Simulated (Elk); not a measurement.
**Magnetic state of NaFeO2 from several starts**

Wanted: the moments of NaFeO2 and the energy of each order that was tried.

Main program and level: Elk 11.2.3 (patched build); PBEsol; all-electron APW+lo, Dirac cores, scalar-relativistic bands.

This is a report of a sequence of runs, with most program output left out.

The database entry behind the starting cell differs from later determinations by our own check (an axis about 1.0 % short against later determinations), so it need not match the best structure at ambient conditions.

### 1. The starting structure

Symmetry: R-3m, No. 166, trigonal system. The conventional cell has a = 3.019 Å, b = 3.019 Å, c = 15.934 Å, α = 90.00°, β = 90.00°, γ = 120.00°. Na has 6 O at 2.49 Å nearest. Nearest to Fe lie 6 O at 1.95 Å. Nearest to O lie 3 Fe at 1.95 Å and 3 Na at 2.49 Å. Farther neighbours and most contacts between anions are not listed.

### 2. Run 1 (ferro +)

The parallel start comes first: it fits the smallest cell, keeps the most symmetry and shows whether parallel moments form.

Moments are seeded by fields in the spheres (the last three columns under atoms), set against the wanted direction and reduced each loop.

The input, elk.in:

```
tasks
  0

xctype
  22

reducebf
  0.6

epsengy
  1e-05

maxscl
  100

rgkmax
  7.0

nempty
  8

swidth
  0.003

lmaxi
  3

spinpol
  .true.

sppath
  './'

avec
  2.85229378949 1.64677258704 10.03700906533
  -2.85229378949 1.64677258704 10.03700906533
  0.00000000000 -3.29354517426 10.03700906533

atoms
  3
  'Na.in'
  1
  0.0000000000 0.0000000000 0.0000000000   0.000000 0.000000 0.000000
  'Fe.in'
  1
  0.5000000000 0.5000000000 0.5000000000   0.000000 0.000000 -0.300000
  'O.in'
  2
  0.7780000000 0.7780000000 0.7780000000   0.000000 0.000000 0.000000
  0.2220000000 0.2220000000 0.2220000000   0.000000 0.000000 0.000000

ngridk
  8 8 8
```

Run with:

```
OMP_NUM_THREADS=4 elk
```

Elapsed: 2.6 min, on 4 threads of Arm Neoverse V1, shared host; peak memory 0.38 GiB; 9.9 min of CPU time.

Spin moment in the muffin-tin sphere by atom:

```
atom  spin moment in the muffin-tin sphere (μB)
 Na1                                     -0.001
 Fe2                                      0.918
  O3                                      0.024
  O4                                      0.024
```

This step gave:

- density of states at the Fermi level: 3.241 states/eV/cell
- moment between the spheres: 0.03463 μB
- magnetization: 0.9992 μB
- final state: ferromagnetic

After 20 cycles the largest moment stands at 0.918 μB.

### 3. Start 2: antiferro q=(0,1/2,1/2) +-

An opposed order shows whether the pairs that it reverses prefer unlike signs.

The cell is doubled to 8 atoms to hold this order. Its mesh is chosen so that both cells sample the same points.

The input, elk.in:

```
tasks
  0

xctype
  22

reducebf
  0.6

epsengy
  1e-05

maxscl
  100

rgkmax
  7.0

nempty
  8

swidth
  0.003

lmaxi
  3

spinpol
  .true.

sppath
  './'

avec
  2.85229378949 1.64677258704 10.03700906533
  -5.70458757899 3.29354517407 20.07401813066
  -2.85229378949 -1.64677258723 20.07401813066

atoms
  3
  'Na.in'
  2
  0.0000000000 0.0000000000 0.0000000000   0.000000 0.000000 0.000000
  0.0000000000 0.5000000000 0.0000000000   0.000000 0.000000 0.000000
  'Fe.in'
  2
  0.5000000000 0.0000000000 0.5000000000   0.000000 0.000000 -0.300000
  0.5000000000 0.5000000000 0.5000000000   0.000000 0.000000 0.300000
  'O.in'
  4
  0.7780000000 0.0000000000 0.7780000000   0.000000 0.000000 0.000000
  0.7780000000 0.5000000000 0.7780000000   0.000000 0.000000 0.000000
  0.2220000000 0.0000000000 0.2220000000   0.000000 0.000000 0.000000
  0.2220000000 0.5000000000 0.2220000000   0.000000 0.000000 0.000000

ngridk
  8 4 8
```

Run with:

```
OMP_NUM_THREADS=4 elk
```

Wall time 21 min (4 threads); peak memory 0.67 GiB.

Spin moment in the muffin-tin sphere by atom:

```
atom  spin moment in the muffin-tin sphere (μB)
 Na1                                       0.00
 Na2                                       0.00
 Fe3                                       1.02
 Fe4                                      -1.02
  O5                                      -0.01
  O6                                       0.01
  O7                                      -0.01
  O8                                       0.01
```

Read from the output:

```
density of states at the Fermi level : 7.720 states/eV/cell
moment between the spheres           : 0 μB
magnetization                        : 0 μB
final state                          : antiferromagnetic
```

It lies 12.1 meV a seeded atom over the first start, and its largest moment is 1.02 μB against 0.918 μB.

### 4. Run 3 (no spin polarisation)

This run holds no moments, which gives a state to set the others against.

The input, elk.in:

```
tasks
  0

xctype
  22

epsengy
  1e-05

maxscl
  100

rgkmax
  7.0

nempty
  8

swidth
  0.003

lmaxi
  3

sppath
  './'

avec
  2.85229378949 1.64677258704 10.03700906533
  -2.85229378949 1.64677258704 10.03700906533
  0.00000000000 -3.29354517426 10.03700906533

atoms
  3
  'Na.in'
  1
  0.0000000000 0.0000000000 0.0000000000   0.000000 0.000000 0.000000
  'Fe.in'
  1
  0.5000000000 0.5000000000 0.5000000000   0.000000 0.000000 0.000000
  'O.in'
  2
  0.7780000000 0.7780000000 0.7780000000   0.000000 0.000000 0.000000
  0.2220000000 0.2220000000 0.2220000000   0.000000 0.000000 0.000000

ngridk
  8 8 8
```

Run with:

```
OMP_NUM_THREADS=4 elk
```

Elapsed: 26 s, on 4 threads; peak memory 0.14 GiB; 92 s of CPU time.

Read from the output:

```
density of states at the Fermi level : 4.738 states/eV/cell
final state                          : non-magnetic (no spin polarisation)
```

It lies 101 meV a seeded atom over the first start.

### 5. The states side by side

These are free energies at a smearing of 0.0816 eV, so its entropy term is in the differences. They are divided by the number of seeded atoms, so that cells of unlike size compare. Wavevectors q in the names are fractions of the reciprocal vectors of the first run's cell.

Orders:

```
                     start        final state  typed order kept  energy over the lowest (meV a seeded atom)  largest sphere moment (μB)  net moment (μB a primitive cell)  DOS at the Fermi level (states/eV a primitive cell)  mesh matched  CPU time (s)
                   ferro +      ferromagnetic               yes                                           0                      0.9176                            0.9992                                                3.241           yes         591.2
antiferro q=(0,1/2,1/2) +-  antiferromagnetic               yes                                       12.14                       1.017                                 0                                                 3.86           yes          4791
      no spin polarisation       non-magnetic                 -                                       100.7                           0                                 0                                                4.738           yes         92.21
```

### 6. Results

| Item | Value |
| --- | --- |
| lowest state found | ferromagnetic (typed ferro +) |
| largest site moment | 0.918 μB |
| next state | antiferromagnetic, 12.1 meV a seeded atom higher |
| energy gained by spin polarisation | 101 meV a seeded atom |

**Reading.** The lowest state found is ferromagnetic, reached from the start ferro +, with moments up to 0.918 μB. The next state costs 12 meV a seeded atom. Forming the largest moments gains far more than ordering them, so they should outlast the ordering temperature. This is the lowest of 3 finished starts, no proof of the ground state. With a GGA and lmaxo under 10 this build's totals carry angular errors that reach some ten meV an atom in oxides, so smaller differences are in doubt.

[Logs and program files are shortened in this print: banners, set-up blocks, solver, clock and traceback lines can be left out without a mark of their own.]

[Logs are printed without paths, hosts, clocks, repeated set-up lines and the standing remarks that a program may print on its own settings, such as how far it seeks lower states.]

[Hosts, paths, dates, database ids (printed as entryN), source tags and the programs' standing remarks are cut or masked in the printed files.]

[Where a cell is said to come from a database of computed structures, the database is the Materials Project.]
